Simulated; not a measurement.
# Cost against accuracy in the optics of TeWS (model structure), part 2 of 2

How far do the settings move the optical read-outs of TeWS (model structure)? The structure is a model built here, which may or may not match a known phase.

DFT, PBE, plane-wave PAW, default files, scalar-relativistic, independent-particle optical response without local fields.

So far. Step 5 (Coarser mesh, 9×9×1): The static polarisability stays at 8.67 Å, the least direct gap stays at 1.54 eV, the onset stays at 1.54 eV and the strongest peak stays at 3.62 eV, in 41 % of the base run's time. Step 7 (Spin-orbit coupling): The static polarisability goes from 8.67 to 8.85 Å, the least direct gap goes from 1.54 to 1.29 eV, the onset goes from 1.54 to 1.29 eV and the strongest peak goes from 3.62 to 3.54 eV, at 6.3 times the base run's time.

### 8. Functional LDA

The cell stays as it is, so only the potential changes with the functional.

This step: DFT, LDA, plane-wave PAW, default files, scalar-relativistic, independent-particle optical response without local fields.

input.yaml

```yaml
crystal:
  lattice:
    - [3.3664960631, 2.9e-09, 0.0]
    - [-1.683248034, 2.9154711109, 0.0]
    - [0.0, 0.0, 30.5169985677]
  atoms:
    - { symbol: W, position: [0.0, 0.0, 0.3092705358] }
    - { symbol: Te, position: [0.3333333333, 0.6666666667, 0.3719017568] }
    - { symbol: S, position: [0.3333333333, 0.6666666667, 0.2607971367] }
  periodic: [true, true, false]
kpoints:
  mp_grid: { grid: [9, 9, 1] }
scf:
  occupations: { method: fixed }
hamiltonian:
  xc: lda
  pseudopotentials: { kind: paw }
output:
  optics:
    e_range: [0, 12]
    de: 0.05
    sigma: 0.1
    nscf_kmesh: { grid: [18, 18, 1] }
    bands: { spectra_wanted_up_to: 12 }
```

Command:

```sh
$ dft run input.yaml --threads 4 --pin off --max-ram 8192MiB --backend cpu --events-out ev --progress --plain --runs-dir out
```

Numbers of over 12 decimals in the logs are rounded to 6 here.

The log of the run:

```text
[...]
Crystal: 3 atoms, lattice volume = 299.522 Å³
Basis set: ecut = 420 eV, 5897 PW (Γ)
Bands: 22, of which v1, the nominal top of the filled ones, is band 18 counted from 1 (17 counted from 0)
[...]
k-points: 12 of 81 (time reversal used)
[...]
SCF 1 converged in 13 iterations: F = -17827.694042 eV  dr2 = 2.99e-12
[...]
SCF converged after 13 iterations
Free energy (F): -17827.694042 eV
[...]
Fermi energy:    -5.233923 eV
[...]
(head of the table of spectra)
# eps_inf(xx yy zz) = 4.647219 4.647219 2.815771
# eps_inf_bands = all
# eps_inf_summed_bands(xx yy zz) = 4.623262 4.623262 2.793209
# eps_inf_completed(xx yy zz) = 4.647219 4.647219 2.815771
# k_sum = mesh_cells
# eps2_relative_error = 0.0009
# eps_inf_relative_error = 0.0038
# f_sum_n_eff(xx yy zz) = 23.277021 23.277021 23.554104 of n_electrons = 36.000000
# f_sum_n_eff_momentum_only(xx yy zz) = 20.169636 20.169636 20.389858
# n_bands = 57
# n_bands_set_by = photon_energy
# valid_up_to_ev = 16.638503
# evaluated_top_ev = 95.700000
# all_electron_strengths = true
# band_completion = completed
# lanczos_steps = 8
# wanted_up_to_ev = 12.000000
# change_inside_cells = 0.0002 (estimated)
```

Elapsed: 61 s, on 4 threads of AMD EPYC 7R43, shared host; peak memory 1.4 GiB; 4 min of CPU time.

Read-outs, printed or worked out from the files:

```
static polarisability along x                         : 8.857 Å
onset (0.5 % absorbance, or the direct gap if higher) : 1.522 eV
strongest absorbance peak                             : 3.632 eV
peak absorbance                                       : 27.55 %
least direct gap on the mesh                          : 1.522 eV
bands summed                                          : 57
spectra valid up to                                   : 16.64 eV
program's estimate of the k-sum error in Im epsilon   : 0.09 %
```

The absorbance of the free sheet has structure finer than the step of the table below, so its rows give means over 0.25 eV, whole bins alone (the curve runs from 0 to 12 eV). Peaks (eV: height): base run 2.150: 14.4, 2.850: 22.9, 3.600: 28.5, 4.550: 20.0, 5.850: 17.4, 9.000: 14.1; functional LDA 2.150: 14.2, 2.850: 22.9, 3.650: 27.5, 4.550: 20.1, 5.800: 17.2, 9.000: 13.5.

The runs together. The absorbance of the free sheet by photon energy; means over each step:

| photon energy (eV) | base run (%) | functional LDA (%) |
| --- | --- | --- |
| 1.00 | 0 | 0 |
| 1.25 | 0.00748 | 0.0163 |
| 1.50 | 1.78 | 2.15 |
| 1.75 | 5.87 | 6.18 |
| 2.00 | 11.3 | 11.5 |
| 2.25 | 11.4 | 10.8 |
| 2.50 | 7.87 | 8.25 |
| 2.75 | 17.6 | 19.5 |
| 3.00 | 18.9 | 19.1 |
| 3.25 | 15.7 | 16.8 |
| 3.50 | 24.5 | 25.1 |
| 3.75 | 24.6 | 23.1 |
| 4.00 | 14.7 | 14.4 |
| 4.25 | 13.2 | 13.6 |
| 4.50 | 17.6 | 18.4 |
| 4.75 | 15.1 | 14.5 |
| 5.00 | 13.2 | 13.8 |
| 5.25 | 16.5 | 16.9 |
| 5.50 | 15.7 | 15.3 |
| 5.75 | 15.7 | 16.3 |
| 6.00 | 15.0 | 14.2 |
| 6.25 | 14.2 | 15.0 |
| 6.50 | 14.7 | 13.4 |
| 6.75 | 10.1 | 9.59 |
| 7.00 | 10.5 | 11.4 |
| 7.25 | 11.3 | 10.8 |
| 7.50 | 11.0 | 10.3 |
| 7.75 | 10.7 | 11.0 |
| 8.00 | 10.2 | 10.3 |
| 8.25 | 10.2 | 10.6 |
| 8.50 | 12.0 | 11.3 |
| 8.75 | 11.9 | 12.1 |
| 9.00 | 13.6 | 13.2 |
| 9.25 | 12.3 | 11.9 |
| 9.50 | 12.4 | 12.3 |
| 9.75 | 11.8 | 12.0 |
| 10.00 | 11.6 | 11.5 |
| 10.25 | 10.8 | 10.6 |
| 10.50 | 11.6 | 11.3 |
| 10.75 | 10.8 | 10.8 |
| 11.00 | 9.77 | 9.28 |
| 11.25 | 9.39 | 9.37 |
| 11.50 | 9.71 | 9.66 |
| 11.75 | 9.71 | 9.45 |

The static polarisability goes from 8.67 to 8.86 Å, the least direct gap goes from 1.54 to 1.52 eV, the onset goes from 1.54 to 1.52 eV and the strongest peak goes from 3.62 to 3.63 eV, at about the same cost.

### 9. Cost and result

Missteps, static runs and runs along another axis are left out of this table.

Times are for 4 threads of AMD EPYC 7R43, shared host. Results by setting:

| no. | run | onset (0.5 % absorbance, or the direct gap if higher) (eV) | static polarisability along x (Å) | strongest absorbance peak (eV) | time | memory (GiB) |
| --- | --- | --- | --- | --- | --- | --- |
| 1 | spectrum | 1.544 | 8.669 | 3.616 | 74 s | 1.4 |
| 2 | line width, 0.03 eV | 1.544 | 8.664 | 3.565 | 71 s | 1.4 |
| 3 | coarser mesh, 9×9×1 | 1.544 | 8.670 | 3.616 | 31 s | 1.3 |
| 4 | spin-orbit coupling | 1.285 | 8.849 | 3.536 | 7.8 min | 3.2 |
| 5 | functional LDA | 1.522 | 8.857 | 3.632 | 61 s | 1.4 |

### 10. Outcome

| Item | Value |
| --- | --- |
| static polarisability along x | 8.67 Å |
| onset (0.5 % absorbance, or the direct gap if higher) | 1.54 eV |
| strongest absorbance peak | 3.62 eV |
| peak absorbance | 28.6 % |

In words: The static polarisability, missteps apart, moves most in “functional LDA” (+2 %) and “spin-orbit coupling” (+2 %). It changes by under 1 % in “line width, 0.03 eV” and “coarser mesh, 9×9×1”. Lines 0.1 eV wide carry a tail of absorption under the direct gap, past the threshold already at 1.45 eV. Across the runs of step 9 the onset (0.5 % absorbance, or the direct gap if higher) runs from 1.29 eV (spin-orbit coupling) to 1.54 eV (spectrum), while the wall time spans a factor of 15. Excitons and phonon-assisted transitions are missing, and so are local fields; PBE gaps are as a rule too small, which pulls the onset down and the polarisability up. In the base run ε includes the program's bounded estimate of what the bands above those summed add. Spin-orbit coupling is left out of the base run although heavy atoms are present. In the base run the cell is 30.5 Å high, and the in-plane polarisability is (ε − 1) times that height over 4π; a run in another cell uses its own height.

[Logs are printed without paths, hosts, clocks, repeated set-up lines and the standing remarks that a program may print on its own settings, such as how far it seeks lower states.]

[Hosts, paths, dates, database ids (printed as entryN), source tags and the programs' standing remarks are cut or masked in the printed files.]
